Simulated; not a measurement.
## Magnetic state of EuF2 from several starts

A self-consistent run ends on one state, which hangs on the start. Several orders of EuF2 are therefore started and their energies compared.

Program: an electronic-structure code. Level of theory: PBE with U = 6 eV on Eu f; plane-wave spin-polarised DFT, collinear, PAW, self-consistent single point; PAW set soft_1. Results are calculated unless marked as measured.

The database entry behind the starting cell differs from later determinations by our own check (about 0.8 % short), so it need not match the best structure at ambient conditions.

## 1. The starting structure

Symmetry: Fm-3m, No. 225, cubic system. Conventional cell: a = 5.796 Å, b = 5.796 Å, c = 5.796 Å, α = 90.00°, β = 90.00°, γ = 90.00°. Nearest to Eu lie 8 F at 2.51 Å. F has 4 Eu at 2.51 Å nearest. Farther neighbours and most contacts between anions are not listed.

## 2. Order 1, typed as ferro +

A self-consistent run from these starting moments shows which magnetic state they lead to.

All moments start parallel, the simplest order.

Input file input.yaml:

```yaml
crystal:
  lattice:
    - [0.0, 2.898, 2.898]
    - [2.898, 0.0, 2.898]
    - [2.898, 2.898, 0.0]
  atoms:
    - { symbol: Eu, position: [0.0, 0.0, 0.0], spin: 7.0 }
    - { symbol: F, position: [0.25, 0.25, 0.25] }
    - { symbol: F, position: [0.75, 0.75, 0.75] }
magnetization:
  spin_polarized: true
kpoints:
  mp_grid: { grid: [8, 8, 8] }
hamiltonian:
  xc: pbe
  hubbard:
    sites: [{ species: Eu, l: f, u_eff: 6.0 }]
    projectors: ortho-atomic
  pseudopotentials: { kind: paw, paw: { folder: soft_1 } }
scf:
  occupations: { method: fermi_dirac, width: 0.05 }
  lower_state_search: "off"
checkpoint:
  write: ground.run
  compress: false
  write_wavefunctions: false
  write_every: 100000
```

Launch:

```bash
$ dft run input.yaml --threads 4 --pin off --max-ram 8192MiB --backend cpu --events-out ev --progress --plain --runs-dir out
```

Numbers of over 12 decimals in the logs are rounded to 6 here.

The program printed:

```text
Engine: dft, aarch64-unknown-linux-gnu
Pseudopotentials: kind: paw
Pseudopotential: Eu, paw, valence charge 17, recommended cutoff 420 eV (normal), soft_1/Eu.paw
Pseudopotential: F, paw, valence charge 7, recommended cutoff 420 eV (normal), soft_1/F.paw
Functional definition: PBE
  parameter kappa = 0.804
  parameter beta = 0.066725
  exchange = pbe_x(kappa = kappa, mu = beta*pi^2/3)
  correlation = pbe_c(beta = beta)
Crystal: 3 atoms, lattice volume = 48.677 Å³
Basis set: ecut = 420 eV, 941 PW (Γ)
Bands: 23, of which v1, the nominal top of the filled ones, is band 16 counted from 1 (15 counted from 0)
Symmetry: 48 space group operations
Space group: Fm-3m (ITA 225), of the structure as read, at distance tolerance 3.7e-5 Å
Magnetic group: BNS 225.116 (UNI 1618), of the structure as read, at distance tolerance 3.7e-5 Å
k-points: 29 of 512
Non-local potential: Eu, projectors of the file, l = 0: 3, l = 1: 2, l = 2: 2, l = 3: 3
Non-local potential: F, projectors of the file, l = 0: 2, l = 1: 2, l = 2: 1
PAW form: soft (Blöchl's): semilocal exchange-correlation on the pseudo side does not see the compensation charge
PAW one-centre angular grid: Eu, 590 points (default); XC on 64 Gauss nodes
PAW one-centre angular grid: F, 110 points (default); XC on 64 Gauss nodes
Initial density: superposition of atomic densities (chi_scale 0.1, normalization cell)
Starting moments: Σ|m| = 7 μB on 1 of 3 sites
Initial wavefunctions: pseudopotential atomic-orbital guess
Functional: x = pbe(κ = 0.804, μ = 0.219515), c = pbe(β = 0.066725)
SCF iter   1: F=—  HF=-10388.253679 eV  |F-HF|=—  |Δ(HF+E_count)|=         —  Δρ=2.72e-1 (↑2.72e-1 ↓2.02e-1)  dr2=6.05e0  dr2_m=2.40e1  M=7.000 μB ∫|m|=7.161 μB  β_m=1.00  ethr=3.10e-3  ⟨swp⟩=5.9  Hψ=5408  notcnv=0
preconditioner: auto → none  [insulator: Δε(μ)=4.230 eV  Ē_g=16.411 eV  σ=0.050 eV  W_gap=1.00  n_scr=14 (ndim 8)  ℏωp=28.7 eV  f_vac=0.000  D(μ)=0.00/eV (n_scr^D=0)  ε∞_Penn≈4.0]
SCF iter   2: F=—  HF=-10381.685087 eV  |F-HF|=—  |Δ(HF+E_count)|=    6.57e0  Δρ=4.26e-2 (↑4.26e-2 ↓2.06e-2)  dr2=6.40e-1  dr2_m=3.43e-1  M=7.000 μB ∫|m|=7.092 μB  β_m=1.00  ethr=3.10e-3  ⟨swp⟩=3.6  Hψ=3850  notcnv=0  defer=65
SCF iter   3: F=—  HF=-10383.930707 eV  |F-HF|=—  |Δ(HF+E_count)|=    2.25e0  Δρ=1.36e-2 (↑1.36e-2 ↓9.44e-3)  dr2=1.32e-1  dr2_m=9.71e-3  M=7.000 μB ∫|m|=7.077 μB  β_m=1.00  ethr=2.06e-3  ⟨swp⟩=4.0  Hψ=3601  notcnv=0  defer=94
SCF iter   4: F=—  HF=-10386.300853 eV  |F-HF|=—  |Δ(HF+E_count)|=    2.37e0  Δρ=4.76e-3 (↑4.76e-3 ↓2.73e-3)  dr2=3.82e-3  dr2_m=5.80e-3  M=7.000 μB ∫|m|=7.068 μB  β_m=0.30  ethr=4.26e-4  ⟨swp⟩=4.1  Hψ=3178  notcnv=0  defer=96
SCF iter   5: F=—  HF=-10387.888870 eV  |F-HF|=—  |Δ(HF+E_count)|=    1.59e0  Δρ=5.11e-3 (↑2.54e-3 ↓5.11e-3)  dr2=2.39e-3  dr2_m=6.26e-3  M=7.000 μB ∫|m|=7.065 μB  β_m=0.30  ethr=1.23e-5  ⟨swp⟩=2.9  Hψ=3070  notcnv=0  defer=92
SCF iter   6: F=—  HF=-10388.468985 eV  |F-HF|=—  |Δ(HF+E_count)|=   5.80e-1  Δρ=5.06e-3 (↑2.38e-3 ↓5.06e-3)  dr2=2.04e-3  dr2_m=6.06e-3  M=7.000 μB ∫|m|=7.062 μB  β_m=0.30  ethr=7.72e-6  ⟨swp⟩=2.7  Hψ=3209  notcnv=0  defer=92
SCF iter   7: F=—  HF=-10388.864597 eV  |F-HF|=—  |Δ(HF+E_count)|=   3.96e-1  Δρ=4.48e-3 (↑4.48e-3 ↓3.65e-3)  dr2=3.64e-4  dr2_m=7.37e-3  M=7.000 μB ∫|m|=7.059 μB  β_m=0.30  ethr=6.57e-6  ⟨swp⟩=3.1  Hψ=3164  notcnv=0  defer=92
SCF iter   8: F=—  HF=-10389.039233 eV  |F-HF|=—  |Δ(HF+E_count)|=   1.75e-1  Δρ=3.22e-3 (↑3.22e-3 ↓3.22e-3)  dr2=1.53e-5  dr2_m=4.60e-3  M=7.000 μB ∫|m|=7.059 μB  β_m=0.30  ethr=1.17e-6  ⟨swp⟩=2.5  Hψ=2608  notcnv=0  defer=93
SCF iter   9: F=—  HF=-10389.123510 eV  |F-HF|=—  |Δ(HF+E_count)|=   8.43e-2  Δρ=2.68e-3 (↑2.41e-3 ↓2.68e-3)  dr2=2.54e-5  dr2_m=2.90e-3  M=7.000 μB ∫|m|=7.058 μB  β_m=0.30  ethr=4.94e-8  ⟨swp⟩=3.1  Hψ=3324  notcnv=0  defer=93
Mixer restart at iter 9: flushing history
spin-set hold released at iteration 9 (site moments contracting): the magnetisation degrees of freedom join the quasi-Newton model from the next iteration; the mixer history was flushed
[...]
SCF iter  11: F=—  HF=-10389.206680 eV  |F-HF|=—  |Δ(HF+E_count)|=   4.19e-2  Δρ=5.36e-4 (↑5.36e-4 ↓3.70e-4)  dr2=1.55e-5  dr2_m=8.91e-5  M=7.000 μB ∫|m|=7.057 μB  β_m=0.82  ethr=3.65e-8  ⟨swp⟩=3.7  Hψ=3736  notcnv=0  defer=93
SCF iter  12: F=—  HF=-10389.206751 eV  |F-HF|=—  |Δ(HF+E_count)|=   7.09e-5  Δρ=1.65e-4 (↑1.34e-4 ↓1.65e-4)  dr2=2.55e-5  dr2_m=6.93e-7  M=7.000 μB ∫|m|=7.057 μB  β_m=0.74  ethr=3.65e-8  ⟨swp⟩=2.1  Hψ=2426  notcnv=0  defer=93
SCF iter  13: F=—  HF=-10389.206746 eV  |F-HF|=—  |Δ(HF+E_count)|=   5.15e-6  Δρ=1.34e-4 (↑1.34e-4 ↓7.92e-5)  dr2=8.89e-6  dr2_m=2.08e-6  M=7.000 μB ∫|m|=7.057 μB  β_m=0.62  ethr=3.65e-8  ⟨swp⟩=2.0  Hψ=2393  notcnv=0  defer=92
SCF iter  14: F=—  HF=-10389.206743 eV  |F-HF|=—  |Δ(HF+E_count)|=   2.97e-6  Δρ=6.06e-5 (↑6.06e-5 ↓2.61e-5)  dr2=1.46e-6  dr2_m=4.63e-7  M=7.000 μB ∫|m|=7.057 μB  β_m=0.54  ethr=2.87e-8  ⟨swp⟩=2.2  Hψ=1971  notcnv=0  defer=92
iter 15 met the thresholds in force, and the SCF goes on: an eigenvalue changes by 1.19 meV, over its tolerance of 0.50 meV (output.eigenvalues, Limitations)
SCF iter  15: F=-10389.206742 eV  HF=-10389.206743 eV  |F-HF|=9.06e-8  |Δ(HF+E_count)|=   6.70e-7  Δρ=1.31e-5 (↑1.31e-5 ↓7.49e-6)  dr2=7.38e-8  dr2_m=2.35e-8  M=7.000 μB ∫|m|=7.057 μB  β_m=0.60  ethr=3.23e-10  ⟨swp⟩=6.2  Hψ=6050  notcnv=0
iter 16 met the thresholds in force, and the SCF goes on: an eigenvalue changes by 0.13 meV, over its tolerance of 0.06 meV (output.eigenvalues, Limitations)
SCF iter  16: F=-10389.206742 eV  HF=-10389.206742 eV  |F-HF|=1.04e-9  |Δ(HF+E_count)|=   2.63e-8  Δρ=1.49e-6 (↑1.49e-6 ↓9.62e-7)  dr2=1.00e-9  dr2_m=3.30e-10  M=7.000 μB ∫|m|=7.057 μB  β_m=1.00  ethr=2.38e-10  ⟨swp⟩=1.1  Hψ=3563  notcnv=0
Mixer restart at iter 16: flushing history
SCF iter  17: F=-10389.206742 eV  HF=-10389.206742 eV  |F-HF|=3.68e-9  |Δ(HF+E_count)|=   1.09e-9  Δρ=1.91e-6 (↑1.91e-6 ↓1.40e-6)  dr2=3.02e-9  dr2_m=1.14e-10  M=7.000 μB ∫|m|=7.057 μB  ethr=3.23e-12  ⟨swp⟩=1.9  Hψ=4094  notcnv=0
SCF 1 converged in 17 iterations: F = -10389.206742 eV  dr2 = 3.02e-9
  greatest PAW one-centre occupation: 1.002 electrons in one spin orbital (limit 2), on the Eu atom at site 0 (counted from 0), in its partial waves of l = 0
SCF converged after 17 iterations
an eigenvalue changed by more than its tolerance at an iteration that met the thresholds in force, so the SCF went on 2 times, its first undamped step at iteration 16: the last check found none over its tolerance
Magnetization: 7.0000 μB (19.0000 up, 12.0000 down)
Absolute magnetization: 7.0569 μB (∫|ρ↑−ρ↓|, with the PAW one-centre terms)
Spin contamination: 0.0059 ħ² per cell (⟨S²⟩ above its minimum at these occupations)
Per-site moments (μB) at R_I (Å): [(6.778378, 1.035268), (-0.00498722, 1.035268), (-0.00498722, 1.035268)]
Free energy (F): -10389.206742 eV
Harris-Foulkes:  -10389.206742 eV  (|F-HF|=3.68e-9)
Internal energy: -10389.206742 eV  (E = F + TS)
E sigma→0 (E₀):  -10389.206742 eV
Fermi energy:    10.461081 eV
--- Per-component energies (eV) ---
  E_band       = -50.886021
  E_kinetic    = 688.014646
  E_local      = -3181.723888  (includes V_loc(G=0)·N_el)
  E_nonlocal   = 861.784290
  E_hartree    = 1236.966554
  E_xc         = -301.045780
  E_vxc        = -369.198887  (∫ρ·V_xc dr)
  E_hubbard    = 0.114416  (on-site DFT+U / exact-exchange correction)
  E_vhub       = -20.785798  (the Hubbard potential's part of the band-sum identity)
  E_paw        = -6882.385163  (= ΣΔE_a)
  E_vpaw       = -502.907512  (= ΣTr[D̂ρ^β])
  E_aug_tail   = 0.001420  (compensation charges beyond the density's cutoff)
  E_ewald      = -2810.933238
  E_smearing   = -0.000000  (= −TS)
  E_closure    = 0.000000  (closes the sum)
  Σ components = -10389.206742   (vs F -10389.206742, Δ=0.00e0)
Occupation matrices written to <dir>
```

Elapsed: 2.6 s, on 4 threads of Arm Neoverse V1, shared host; peak memory 0.34 GiB; 8.6 s of CPU time.

Reading the cycles: dr2 is the Hartree energy of the density residual (eV), the measure of convergence; HF is the Harris–Foulkes estimate of the energy, which meets the free energy F at convergence.

Site moment by atom:

| atom | site moment (μB) |
| --- | --- |
| Eu1 | 6.78 |
| F2 | 0.00 |
| F3 | 0.00 |

The run ends ferromagnetic, with moments up to 6.78 μB.

## 3. Start 2: antiferro q=(0,1/2,1/2) +−

Wavevectors q are in fractions of the reciprocal vectors of the first cell as typed.

Now an order with opposed moments, at the same cutoff and smearing.

The cell is doubled to 6 atoms to hold this order.

input.yaml, the sections that differ from step 2:

```yaml
crystal:
  lattice:
    - [0.0, 2.898, 2.898]
    - [5.796, 0.0, 5.796]
    - [5.796, 2.898, 2.898]
  atoms:
    - { symbol: Eu, position: [0.0, 0.0, 0.0], spin: 7.0 }
    - { symbol: Eu, position: [0.0, 0.5, 0.0], spin: -7.0 }
    - { symbol: F, position: [0.25, 0.0, 0.25] }
    - { symbol: F, position: [0.25, 0.5, 0.25] }
    - { symbol: F, position: [0.75, 0.0, 0.75] }
    - { symbol: F, position: [0.75, 0.5, 0.75] }
kpoints:
  mp_grid: { grid: [8, 4, 8] }
# magnetization, hamiltonian, scf, checkpoint: as in step 2
```

The program printed:

```text
basis.fft_grid_basis auto: the FFT boxes are laid along the combinations [[1, 0, 0], [0, 1, -1], [-1, 0, 1]] of the cell's own vectors, 4.098, 4.098 and 5.796 Å long. The dense box has 30×30×40 points. Along the cell's own vectors, as sized, it would have 30×60×48, 2.40 times as many. basis.fft_grid_basis: typed keeps the cell's own vectors: state it where this run's energies or levels are differenced outside the engine with another run's, or held beside a run that keeps those vectors.
[...]
Crystal: 6 atoms, lattice volume = 97.354 Å³
Basis set: ecut = 420 eV, 1891 PW (Γ), FFT grids on a1, a2−a3, −a1+a3
Bands: 46, of which v1, the nominal top of the filled ones, is band 31 counted from 1 (30 counted from 0)
Symmetry: 16 space group operations
[...]
k-points: 39 of 256
[...]
Starting moments: Σ|m| = 14 μB on 2 of 6 sites
Starting magnetic order: antiferromagnet; a translation exchanges its spin sublattices: spin-degenerate at every k-point
[...]
SCF iter   1: F=—  HF=-20776.726259 eV  |F-HF|=—  |Δ(HF+E_count)|=         —  Δρ=2.39e-1 (↑2.39e-1 ↓2.39e-1)  dr2=1.21e1  dr2_m=4.79e1  M=0.000 μB ∫|m|=14.186 μB  β_m=1.00  ethr=3.10e-3  ⟨swp⟩=5.9  Hψ=6430  notcnv=0  defer=49
[...]
spin=Collinear: Resta preconditioning applied to the charge; magnetization (m = ρ↑ − ρ↓) channel mixes plain (no charge-response kernel on spin).
SCF iter   2: F=—  HF=-20761.334363 eV  |F-HF|=—  |Δ(HF+E_count)|=    1.54e1  Δρ=4.24e-2 (↑4.24e-2 ↓4.24e-2)  dr2=3.12e0  dr2_m=9.51e-1  M=0.000 μB ∫|m|=14.119 μB  β_m=1.00  ethr=3.10e-3  ⟨swp⟩=3.0  Hψ=4995  notcnv=0  defer=312
[...]
SCF iter  14: F=-20778.415050 eV  HF=-20778.415050 eV  |F-HF|=8.73e-11  |Δ(HF+E_count)|=   1.99e-8  Δρ=2.25e-7 (↑2.25e-7 ↓2.25e-7)  dr2=8.95e-11  dr2_m=1.58e-11  M=0.000 μB ∫|m|=14.069 μB  ethr=1.25e-11  ⟨swp⟩=1.9  Hψ=4969  notcnv=0
SCF 1 converged in 14 iterations: F = -20778.415050 eV  dr2 = 8.95e-11
[...]
SCF converged after 14 iterations
[...]
Magnetization: 0.0000 μB (31.0000 up, 31.0000 down)
Absolute magnetization: 14.0701 μB (∫|ρ↑−ρ↓|, with the PAW one-centre terms)
[...]
Per-site moments (μB) at R_I (Å): [(6.777978, 1.035268), (-6.777978, 1.035268), (-3.371431343322001e-17, 1.035268), (7.959659264343796e-17, 1.035268), (-1.7176167191647204e-16, 1.035268), (3.735002368829678e-17, 1.035268)]
Free energy (F): -20778.415050 eV
[...]
Internal energy: -20778.415050 eV  (E = F + TS)
E sigma→0 (E₀):  -20778.415050 eV
Fermi energy:    10.521345 eV
[...]
Occupation matrices written to <dir>
```

Run time: 5.5 s. Hardware: 4 threads; peak memory 0.6 GiB; 21 s of CPU time.

Site moment by atom:

```csv
atom,site moment (μB)
Eu1,6.78
Eu2,-6.78
F3,0.00
F4,0.00
F5,0.00
F6,0.00
```

The run ends antiferromagnetic, with moments up to 6.78 μB, 0.261 meV an atom below the first run in free energy.

## 4. Start 3: antiferro q=(0,0,1/2) +−

The density is converged from the given moments; the state reached depends on that start.

This order needs a doubled cell of 6 atoms.

This run holds the same structure in another cell (b 8.197 → 4.098 Å, c 7.099 → 8.197 Å, α 30.0 → 60.0°, β 54.7 → 60.0°).

input.yaml, the sections that differ from step 3:

```yaml
crystal:
  lattice:
    - [0.0, 2.898, 2.898]
    - [2.898, 0.0, 2.898]
    - [5.796, 5.796, 0.0]
  atoms:
    - { symbol: Eu, position: [0.0, 0.0, 0.0], spin: 7.0 }
    - { symbol: Eu, position: [0.0, 0.0, 0.5], spin: -7.0 }
    - { symbol: F, position: [0.25, 0.25, 0.125] }
    - { symbol: F, position: [0.25, 0.25, 0.625] }
    - { symbol: F, position: [0.75, 0.75, 0.375] }
    - { symbol: F, position: [0.75, 0.75, 0.875] }
kpoints:
  mp_grid: { grid: [8, 8, 4] }
# magnetization, hamiltonian, scf, checkpoint: as in step 3
```

The program printed:

```text
[...]
Crystal: 6 atoms, lattice volume = 97.354 Å³
Basis set: ecut = 420 eV, 1901 PW (Γ)
Bands: 46, of which v1, the nominal top of the filled ones, is band 31 counted from 1 (30 counted from 0)
Symmetry: 12 space group operations
[...]
k-points: 35 of 256
[...]
Starting moments: Σ|m| = 14 μB on 2 of 6 sites
[...]
Per-site moments (μB) at R_I (Å): [(6.778033, 1.035268), (-6.778033, 1.035268), (-0.00265248, 1.035268), (0.00265248, 1.035268), (0.00265248, 1.035268), (-0.00265248, 1.035268)]
Free energy (F): -20778.414984 eV
[...]
Internal energy: -20778.414984 eV  (E = F + TS)
E sigma→0 (E₀):  -20778.414984 eV
Fermi energy:    10.521105 eV
[...]
Occupation matrices written to <dir>
[key lines of the parts left out:]
SCF converged after 13 iterations
Magnetization: 0.0000 μB (31.0000 up, 31.0000 down)
```

Wall time 4 s (4 threads); peak memory 0.58 GiB; 15 s of CPU time.

Site moment by atom:

| atom | site moment (μB) |
| --- | --- |
| Eu1 | 6.78 |
| Eu2 | -6.78 |
| F3 | 0.00 |
| F4 | 0.00 |
| F5 | 0.00 |
| F6 | 0.00 |

The run ends antiferromagnetic, with moments up to 6.78 μB, 0.250 meV an atom below the first run in free energy.

## 5. Ranking

Lowest of the starts tried; no proof of the ground state. Ranking, by row:

| typed order | final state | order kept | energy over the lowest (meV an atom) | energy (meV a magnetic atom) | largest moment (μB) | net moment (μB a cell) | atoms |
| --- | --- | --- | --- | --- | --- | --- | --- |
| antiferro q=(0,1/2,1/2) +- | antiferromagnetic | yes | 0 | 0 | 6.778 | 0 | 6 |
| antiferro q=(0,0,1/2) +- | antiferromagnetic | yes | 0.011 | 0.033 | 6.778 | 0 | 6 |
| ferro + | ferromagnetic | yes | 0.261 | 0.783 | 6.778 | 7 | 3 |

## 6. Against a Heisenberg model

Couplings from a run on the lowest state (constrained moments), the nearest shells, then any above a tenth of the largest J:

```
 pair  distance (Å)  mean J (meV)  range within the shell (meV)
Eu–Eu          4.10       -0.0568                         0.075
Eu–Eu          5.80      -0.00687                             0
Eu–Eu          7.10       -2.9e-4                             0
Eu–Eu          8.20        3.3e-5                             0
Eu–Eu          9.16       -1.0e-5                             0
Eu–Eu         10.04        3.0e-5                             0
```

With E = −Σ J e·e over ordered pairs, summed pair by pair out to 10.84 Å, the orders cost (meV a magnetic atom):

| typed order | self-consistent | from the couplings |
| --- | --- | --- |
| antiferro q=(0,1/2,1/2) +- | 0.0 | 0.0 |
| antiferro q=(0,0,1/2) +- | 0.0 | 0.5 |
| ferro + | 0.8 | 1.3 |

## 7. What came out

```yaml
lowest_state_found: antiferromagnetic (typed antiferro q=(0,1/2,1/2) +−)
largest_site_moment_in_that_state: 6.78 μB
net_moment_a_cell_in_that_state: 0 μB
next_state: antiferromagnetic, 0.0330 meV a magnetic atom higher
```

Of the runs that finished, the antiferromagnetic state from the start «antiferro q=(0,1/2,1/2) +−» lies lowest, with moments up to 6.78 μB, 0.033 meV a magnetic atom below the next, another antiferromagnetic state. The two lowest states lie so close that the mesh, the functional or spin–orbit coupling could swap them. The moments on Eu change by no more than 1 % between the orders, so they keep their size. The couplings rank the orders as the self-consistent runs do; the largest miss is 0.535 meV, on an order at 0.783 meV.

To bear in mind: Only 3 distinct collinear end states were compared; further patterns, canted and longer-period orders are not in the ranking. The cell is a database entry; whether it is the phase that this substance takes at low temperature was not checked, so the results belong to this structure alone. The program's own search for lower states was off in the run that this rests on. The 4f shell is half filled, so it carries no orbital moment to first order.

[Logs and program files are shortened in this print: banners, set-up blocks, solver, clock and traceback lines can be left out without a mark of their own.]

[Logs are printed without paths, hosts, clocks, repeated set-up lines and the standing remarks that a program may print on its own settings, such as how far it seeks lower states.]

[Hosts, paths, dates, database ids (printed as entryN), source tags and the programs' standing remarks are cut or masked in the printed files.]

[Where a cell is said to come from a database of computed structures, the database is the Materials Project.]
